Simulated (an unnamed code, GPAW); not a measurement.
# Polarisability and absorbance of two-dimensional ZnBr2 (model structure)

A sheet has no bulk dielectric constant, so the results for ZnBr2 (model structure) are given per area. The cell was made here by substitution or stacking, whether or not such a phase is known. The cell is first relaxed with the unnamed code.

Calculated with GPAW 26.7.0; DFT, LDA, plane-wave PAW (GPAW data sets), scalar-relativistic, RPA, optical limit.

## 1. The structure

The cell holds 3 atoms: 2 Br and 1 Zn. Its edges and angles: a = 3.718 Å, b = 3.718 Å, c = 29.575 Å, α = 90.0°, β = 90.0°, γ = 60.0°. All Mn replaced by Zn in a single layer of MnBr2. Vacuum lies along c. The height across the vacuum is the one that the program set for its solve, not the one typed.

Structure file:

```cif
data_structure
_symmetry_space_group_name_H-M 'P 1'
_symmetry_Int_Tables_number 1
_cell_length_a 3.7181
_cell_length_b 3.7181
_cell_length_c 29.5746
_cell_angle_alpha 90.000
_cell_angle_beta 90.000
_cell_angle_gamma 60.000
_cell_volume 354.07
loop_
_atom_site_label
_atom_site_type_symbol
_atom_site_fract_x
_atom_site_fract_y
_atom_site_fract_z
_atom_site_occupancy
Br1 Br 0.66667 0.66667 0.27256 1
Br2 Br 0.33333 0.33333 0.37018 1
Zn3 Zn 0.00000 0.00000 0.32137 1
```

## 2. Relaxation

The structure was built or cut out here, so it is relaxed before any spectrum is computed.

This step: DFT, LDA, plane-wave PAW, default files, scalar-relativistic, relaxation (unnamed code).

The input, input.yaml:

```yaml
crystal:
  lattice:
    - [3.7180892369, 5.8e-09, 0.0]
    - [1.8590446134, 3.2199597356, 0.0]
    - [0.0, 0.0, 19.00877751]
  atoms:
    - { symbol: Br, position: [0.6666666667, 0.6666666667, 0.42405312] }
    - { symbol: Br, position: [0.3333333333, 0.3333333333, 0.57594688] }
    - { symbol: Zn, position: [0.0, 0.0, 0.5] }
  periodic: [true, true, false]
kpoints:
  mp_grid: { grid: [7, 7, 1] }
scf:
  occupations: { method: fermi_dirac, width: 0.05 }
hamiltonian:
  xc: lda
output:
  forces: true
  stress: true
relax:
  f_tol: 0.02
  max_steps: 50
  cell: {}
```

Run with:

```bash
dft run input.yaml --threads 1 --pin off --max-ram 4096MiB --backend cpu --events-out ev --progress --plain --runs-dir out
```

Numbers of over 12 decimals in the logs are rounded to 6 here.

Log:

```text
Warning: crystal.periodic: the lattice vector that does not repeat stood 0.000° off the slab's normal, 19.009 Å along it as the deck builds it. The run solves the slab on a vector along the normal, 29.575 Å long, with every atom where it was (on the deck's vector they left 16.12 Å outside them, and the widest stretch free of ions among them is 1.44 Å). A fractional position that the run reports is one of the run's ce [...]
crystal.periodic: the lattice vector that does not repeat stood 0.000° off the slab's normal, 19.009 Å along it as the deck builds it. The run solves the slab on a vector along the normal, 29.575 Å long, with every atom where it was (on the deck's vector they left 16.12 Å outside them, and the widest stretch free of ions among them is 1.44 Å). A fractional position that the run reports is one of the run's cell, which [...]
Engine: dft, aarch64-unknown-linux-gnu
Pseudopotentials: kind: paw
Pseudopotential: Br, paw, valence charge 7, recommended cutoff 420 eV (normal), Br.paw
Pseudopotential: Zn, paw, valence charge 12, recommended cutoff 420 eV (normal), Zn.paw
Functional definition: SPW92
  exchange = slater_x
  correlation = pw_c
Crystal: 3 atoms, lattice volume = 354.070 Å³
Basis set: ecut = 420 eV, 6927 PW (Γ)
Bands: 17, of which v1, the nominal top of the filled ones, is band 13 counted from 1 (12 counted from 0)
Symmetry: 12 space group operations
Space group: P-3m1 (ITA 164), of the structure as read, at distance tolerance 7.1e-5 Å
k-points: 8 of 49
Non-local potential: Br, projectors of the file, l = 0: 2, l = 1: 2, l = 2: 2
Non-local potential: Zn, projectors of the file, l = 0: 2, l = 1: 2, l = 2: 3, l = 3: 1
PAW form: soft (Blöchl's): semilocal exchange-correlation on the pseudo side does not see the compensation charge
PAW frozen core: Br, regenerated for the run's functional, and the local potential with it (the file was generated under x = pbe(κ = 0.804, μ = 0.219515), c = pbe(β = 0.066725))
PAW frozen core: Zn, regenerated for the run's functional, and the local potential with it (the file was generated under x = pbe(κ = 0.804, μ = 0.219515), c = pbe(β = 0.066725))
PAW one-centre angular grid: Br, 110 points (default); XC on 64 Gauss nodes
PAW one-centre angular grid: Zn, 590 points (default); XC on 64 Gauss nodes
Initial density: superposition of atomic densities (neutral atoms: chi_scale 0, normalization atom), corrected by the library's trained network
Initial wavefunctions: pseudopotential atomic-orbital guess
Functional: x = slater, c = lda
SCF iter   1: F=—  HF=-8636.253815 eV  |F-HF|=—  |Δ(HF+E_count)|=         —  Δρ=2.79e-3  dr2=1.72e-2  ethr=1.77e-3  ⟨swp⟩=15.9  Hψ=1400  notcnv=0
preconditioner: auto → none  [insulator: Δε(μ)=3.481 eV  Ē_g=11.647 eV  σ=0.050 eV  W_gap=1.00  n_scr=16 (ndim 8)  ℏωp=10.1 eV  f_vac=0.770  D(μ)=0.00/eV (n_scr^D=0)  ε∞_Penn≈1.7]
SCF iter   2: F=—  HF=-8636.251030 eV  |F-HF|=—  |Δ(HF+E_count)|=   2.78e-3  Δρ=9.49e-4  dr2=2.49e-3  ethr=6.61e-5  ⟨swp⟩=3.1  Hψ=412  notcnv=0
SCF iter   3: F=—  HF=-8636.250733 eV  |F-HF|=—  |Δ(HF+E_count)|=   2.97e-4  Δρ=5.78e-4  dr2=8.14e-4  ethr=9.60e-6  ⟨swp⟩=2.5  Hψ=289  notcnv=0
SCF iter   4: F=—  HF=-8636.250674 eV  |F-HF|=—  |Δ(HF+E_count)|=   5.81e-5  Δρ=5.13e-5  dr2=2.66e-5  ethr=3.13e-6  ⟨swp⟩=3.1  Hψ=280  notcnv=0
SCF iter   5: F=—  HF=-8636.250656 eV  |F-HF|=—  |Δ(HF+E_count)|=   1.87e-5  Δρ=2.54e-5  dr2=2.67e-6  ethr=1.02e-7  ⟨swp⟩=3.0  Hψ=265  notcnv=0
SCF iter   6: F=—  HF=-8636.250655 eV  |F-HF|=—  |Δ(HF+E_count)|=   1.07e-6  Δρ=7.33e-6  dr2=1.30e-7  ethr=1.03e-8  ⟨swp⟩=2.6  Hψ=253  notcnv=0
SCF iter   7: F=-8636.250655 eV  HF=-8636.250655 eV  |F-HF|=7.80e-9  |Δ(HF+E_count)|=   1.47e-8  Δρ=1.84e-6  dr2=4.55e-9  ethr=3.85e-10  ⟨swp⟩=6.5  Hψ=691  notcnv=0
SCF 1 converged in 7 iterations: F = -8636.250655 eV  dr2 = 4.55e-9
  greatest PAW one-centre occupation: 0.990 electrons in one spin orbital (limit 2), on the Zn atom at site 2 (counted from 0), in its partial waves of l = 2
relax step   1: F+E_penalty+E_count = -8636.25065473 eV  Δ(F+E_penalty+E_count) = +0.000e0 eV  max|allowed force component| = 6.568e-2 eV/Å  Δτ_max = 0.0000 Å  P = -1.053 N/m  Ω = 354.070 Å³  fix = [c, alpha, beta]  reactions: c -0.000 N/m  (7 SCF iters, dr2 threshold 1.00e-7 eV, accepted)
Crystal: 3 atoms, lattice volume = 347.131 Å³
Basis set: ecut = 420 eV, 6771 PW (Γ)
Initial density: handed on by an earlier stage of this run
Initial wavefunctions: those handed on with the density
iter 1 solved again at ethr=1.10e-6 eV; its pass at ethr=3.10e-3 eV (dr2=2.87e-4 eV) is discarded
SCF iter   1: F=—  HF=-8636.261283 eV  |F-HF|=—  |Δ(HF+E_count)|=         —  Δρ=2.96e-4  dr2=3.52e-4  ethr=1.10e-6  ⟨swp⟩=4.9  Hψ=1273  notcnv=0
preconditioner: auto → none  [insulator: Δε(μ)=3.518 eV  Ē_g=11.715 eV  σ=0.050 eV  W_gap=1.00  n_scr=16 (ndim 8)  ℏωp=10.2 eV  f_vac=0.768  D(μ)=0.00/eV (n_scr^D=0)  ε∞_Penn≈1.8]
SCF iter   2: F=—  HF=-8636.261158 eV  |F-HF|=—  |Δ(HF+E_count)|=   1.26e-4  Δρ=1.21e-4  dr2=3.94e-5  ethr=1.10e-6  ⟨swp⟩=2.5  Hψ=232  notcnv=0
SCF iter   3: F=—  HF=-8636.261149 eV  |F-HF|=—  |Δ(HF+E_count)|=   8.80e-6  Δρ=4.36e-5  dr2=1.08e-5  ethr=1.52e-7  ⟨swp⟩=3.0  Hψ=296  notcnv=0
SCF iter   4: F=—  HF=-8636.261146 eV  |F-HF|=—  |Δ(HF+E_count)|=   3.16e-6  Δρ=2.13e-5  dr2=1.54e-6  ethr=4.14e-8  ⟨swp⟩=2.6  Hψ=248  notcnv=0
SCF iter   5: F=-8636.261145 eV  HF=-8636.261145 eV  |F-HF|=2.00e-8  |Δ(HF+E_count)|=   3.87e-7  Δρ=6.29e-6  dr2=6.90e-8  ethr=1.15e-9  ⟨swp⟩=6.9  Hψ=720  notcnv=0
SCF 2 converged in 5 iterations: F = -8636.261145 eV  dr2 = 6.90e-8
relax step   2: F+E_penalty+E_count = -8636.26114544 eV  Δ(F+E_penalty+E_count) = -1.049e-2 eV  max|allowed force component| = 2.292e-2 eV/Å  Δτ_max = 0.0083 Å  P = -0.416 N/m  Ω = 347.131 Å³  energy of the carried Pulay correction = +3.852e-4 eV  fix = [c, alpha, beta]  reactions: c -0.000 N/m  (5 SCF iters, dr2 threshold 3.00e-7 eV, accepted)
Crystal: 3 atoms, lattice volume = 342.507 Å³
Basis set: ecut = 420 eV, 6603 PW (Γ)
iter 1 solved again at ethr=6.13e-7 eV; its pass at ethr=3.10e-3 eV (dr2=1.59e-4 eV) is discarded
SCF iter   1: F=—  HF=-8636.263212 eV  |F-HF|=—  |Δ(HF+E_count)|=         —  Δρ=2.27e-4  dr2=1.91e-4  ethr=6.13e-7  ⟨swp⟩=4.1  Hψ=1267  notcnv=0
preconditioner: auto → none  [insulator: Δε(μ)=3.504 eV  Ē_g=11.742 eV  σ=0.050 eV  W_gap=1.00  n_scr=16 (ndim 8)  ℏωp=10.2 eV  f_vac=0.768  D(μ)=0.00/eV (n_scr^D=0)  ε∞_Penn≈1.8]
SCF iter   2: F=—  HF=-8636.263144 eV  |F-HF|=—  |Δ(HF+E_count)|=   6.86e-5  Δρ=8.94e-5  dr2=2.10e-5  ethr=6.13e-7  ⟨swp⟩=2.4  Hψ=232  notcnv=0
SCF iter   3: F=—  HF=-8636.263137 eV  |F-HF|=—  |Δ(HF+E_count)|=   6.48e-6  Δρ=2.28e-5  dr2=1.41e-6  ethr=8.07e-8  ⟨swp⟩=2.5  Hψ=280  notcnv=0
SCF iter   4: F=—  HF=-8636.263137 eV  |F-HF|=—  |Δ(HF+E_count)|=   3.65e-7  Δρ=9.77e-6  dr2=2.74e-7  ethr=1.00e-9  ⟨swp⟩=7.9  Hψ=826  notcnv=0
SCF iter   5: F=-8636.263137 eV  HF=-8636.263137 eV  |F-HF|=4.76e-9  |Δ(HF+E_count)|=   7.91e-8  Δρ=2.65e-6  dr2=1.36e-8  ethr=1.00e-9  ⟨swp⟩=5.4  Hψ=570  notcnv=0
SCF 3 converged in 5 iterations: F = -8636.263137 eV  dr2 = 1.36e-8
relax step   3: F+E_penalty+E_count = -8636.26313685 eV  Δ(F+E_penalty+E_count) = -1.991e-3 eV  max|allowed force component| = 8.967e-3 eV/Å  Δτ_max = 0.0077 Å  P = +0.017 N/m  Ω = 342.507 Å³  energy of the carried Pulay correction = +6.462e-4 eV  fix = [c, alpha, beta]  reactions: c +0.000 N/m  (5 SCF iters, dr2 threshold 2.61e-7 eV, accepted)
Initial wavefunctions: pseudopotential atomic-orbital guess (no wavefunctions were taken with the density)
iter 1 solved again at ethr=1.50e-5 eV; its pass at ethr=3.10e-3 eV (dr2=3.91e-3 eV) is discarded
SCF iter   1: F=—  HF=-8636.262497 eV  |F-HF|=—  |Δ(HF+E_count)|=         —  Δρ=2.19e-5  dr2=3.89e-7  ethr=1.50e-5  ⟨swp⟩=3.4  Hψ=1809  notcnv=0
eigensolver tolerance schedule: the retry pair's looser diagonalisation over-reported the residual by 10035.96 of it (diagonalisation noise at an unbounded share of the residual, at the tolerance the schedule requests for it); recorded, not acted on — ethr = c·dr2/N_el stays at c = 1.0e-1
preconditioner: auto → none  [insulator: Δε(μ)=3.499 eV  Ē_g=11.737 eV  σ=0.050 eV  W_gap=1.00  n_scr=16 (ndim 8)  ℏωp=10.2 eV  f_vac=0.768  D(μ)=0.00/eV (n_scr^D=0)  ε∞_Penn≈1.8]
SCF iter   2: F=—  HF=-8636.262484 eV  |F-HF|=—  |Δ(HF+E_count)|=   1.25e-5  Δρ=1.23e-5  dr2=1.49e-7  ethr=1.50e-9  ⟨swp⟩=5.4  Hψ=554  notcnv=0
SCF iter   3: F=—  HF=-8636.262484 eV  |F-HF|=—  |Δ(HF+E_count)|=   3.49e-8  Δρ=2.29e-6  dr2=2.30e-8  ethr=5.73e-10  ⟨swp⟩=2.5  Hψ=236  notcnv=0
SCF iter   4: F=—  HF=-8636.262484 eV  |F-HF|=—  |Δ(HF+E_count)|=   8.22e-9  Δρ=1.69e-6  dr2=9.35e-9  ethr=8.83e-11  ⟨swp⟩=3.0  Hψ=312  notcnv=0
SCF iter   5: F=—  HF=-8636.262484 eV  |F-HF|=—  |Δ(HF+E_count)|=   2.81e-9  Δρ=5.47e-7  dr2=5.87e-10  ethr=3.59e-11  ⟨swp⟩=2.0  Hψ=220  notcnv=0
SCF iter   6: F=—  HF=-8636.262484 eV  |F-HF|=—  |Δ(HF+E_count)|=  1.31e-10  Δρ=1.19e-7  dr2=2.07e-11  ethr=2.26e-12  ⟨swp⟩=3.5  Hψ=330  notcnv=0
SCF iter   7: F=-8636.262484 eV  HF=-8636.262484 eV  |F-HF|=3.09e-11  |Δ(HF+E_count)|=  1.64e-11  Δρ=1.09e-8  dr2=1.31e-13  ethr=1.00e-12  ⟨swp⟩=8.0  Hψ=884  notcnv=0
SCF 4 converged in 7 iterations: F = -8636.262484 eV  dr2 = 1.31e-13
relax step   4: F+E_penalty+E_count = -8636.26248424 eV  Δ(F+E_penalty+E_count) = +6.526e-4 eV  max|allowed force component| = 8.607e-3 eV/Å  Δτ_max = 0.0000 Å  P = +0.018 N/m  Ω = 342.507 Å³  fix = [c, alpha, beta]  reactions: c +0.000 N/m  stress off target by 1.81e-2 N/m on what of the cell is left free  SCF on the basis re-selected at this cell (its energy is not comparable with the rows above)  (7 SCF iters)
basis re-selected at this cell: Δ(F+E_penalty+E_count) = +6.526e-4 eV, ΔP = +0.001 N/m vs the last step (what re-selecting the basis moved, of the pressure what is left beyond the Pulay correction that the steps carried, after the strain that the cell walked since its last selection, with what the two solves' SCF thresholds leave and, on support functions, any second-order correction that the steps lacked; it is no m [...]
SCF converged after 7 iterations
Free energy (F): -8636.262484 eV
Harris-Foulkes:  -8636.262484 eV  (|F-HF|=3.09e-11)
Internal energy: -8636.262484 eV  (E = F + TS)
E sigma→0 (E₀):  -8636.262484 eV
Fermi energy:    -5.283755 eV
--- Per-component energies (eV) ---
  E_band       = -318.074845
  E_kinetic    = 400.249758
  E_local      = -34102.715008  (includes V_loc(G=0)·N_el)
  E_nonlocal   = 764.597160
  E_hartree    = 16655.640026
  E_xc         = -657.212364
  E_vxc        = -262.394262  (∫ρ·V_xc dr)
  E_paw        = -6081.722637  (= ΣΔE_a)
  E_vpaw       = -429.092183  (= ΣTr[D̂ρ^β])
  E_aug_tail   = -0.000378  (compensation charges beyond the density's cutoff)
  E_ewald      = 14382.930796
  E_core_change = 1.970164  (= ΣΔE_core)
  E_smearing   = -0.000000  (= −TS)
  E_closure    = 0.000000  (closes the sum)
  Σ components = -8636.262484   (vs F -8636.262484, Δ=0.00e0)
--- Forces (eV/Å), atoms counted from 1 ---
  atom   1  Br     0.00000000    -0.00000000     0.00860687
  atom   2  Br     0.00000000     0.00000000    -0.00860687
  atom   3  Zn     0.00000000     0.00000000     0.00000000
  max |Σ_I F_I| component: 3.70e-17 eV/Å
--- 2D stress c σ (N/m, compression-positive) ---
        0.018128       0.000000       0.000000
        0.000000       0.018128      -0.000000
        0.000000      -0.000000       0.000000
  P = ½ c Tr σ = 0.0181 N/m
--- Relaxed structure (3 steps of the walk, 3 accepted, 1 SCFs on fresh bases) ---
  F+E_penalty+E_count = -8636.26248424 eV   max|allowed force component| = 8.607e-3 eV/Å   (the final SCF, on the basis selected at the relaxed cell)
  cell:  # Å, volume = 342.5066 Å³
    - [3.656870, 5.71986326241647e-9, 0]
    - [1.828435, 3.166942, 0]
    - [0, 0, 29.574629]
  atoms:
    - { symbol: Br, position: [0.666667, 0.666667, 0.272013] }
    - { symbol: Br, position: [0.333333, 0.333333, 0.370726] }
    - { symbol: Zn, position: [0, 0, 0.321370] }
```

It took 9.4 s on 1 thread of Arm Neoverse V2, shared host; peak memory 0.42 GiB.

With the open boundary the program solves in a cell lengthened to 29.6 Å along the normal; volumes below are of that cell.

Relaxation path:

```csv
step,energy less that of the first step (eV),largest force component (eV/Å),volume (Å³)
1,0.0000,0.0657,354.07
2,-0.0105,0.0229,347.13
3,-0.0125,0.0090,342.51
4*,-0.0118,0.0086,342.51
```

Relaxation steps marked * repeat the geometry before them on a plane-wave basis chosen anew for their cell, so energy and pressure can jump there.

Forces are held to the 12 operations that the run works with; a distortion that breaks them can't arise in this run.

```csv
cell as run,before,after,change
a (Å),3.718,3.657,-1.6 %
b (Å),3.718,3.657,-1.6 %
```

The atoms that moved most (Å, along periodic axes as changes of fractional coordinates times the final cell, across vacuum about the mean position):

```csv
atom,dx,dy,dz,length
Br2,0.000,0.000,0.016,0.016
Br1,0.000,0.000,-0.016,0.016
```

The relaxed structure:

```
Br Zn
1.0
     3.65687    0.00000    0.00000
     1.82844    3.16694    0.00000
     0.00000    0.00000   29.57463
Br Zn
2 1
Direct
  0.66667 0.66667 0.27201
  0.33333 0.33333 0.37073
  0.00000 0.00000 0.32137
```

The relaxation ends with a largest force component of 0.0086 eV/Å.

[end of part 1 of 2]

[Machine, clock and banner lines and Python warnings are left out of the logs.]

[Logs are printed without paths, hosts, clocks, repeated set-up lines and the standing remarks that a program may print on its own settings, such as how far it seeks lower states.]

[Hosts, paths, dates, database ids (printed as entryN), source tags and the programs' standing remarks are cut or masked in the printed files.]
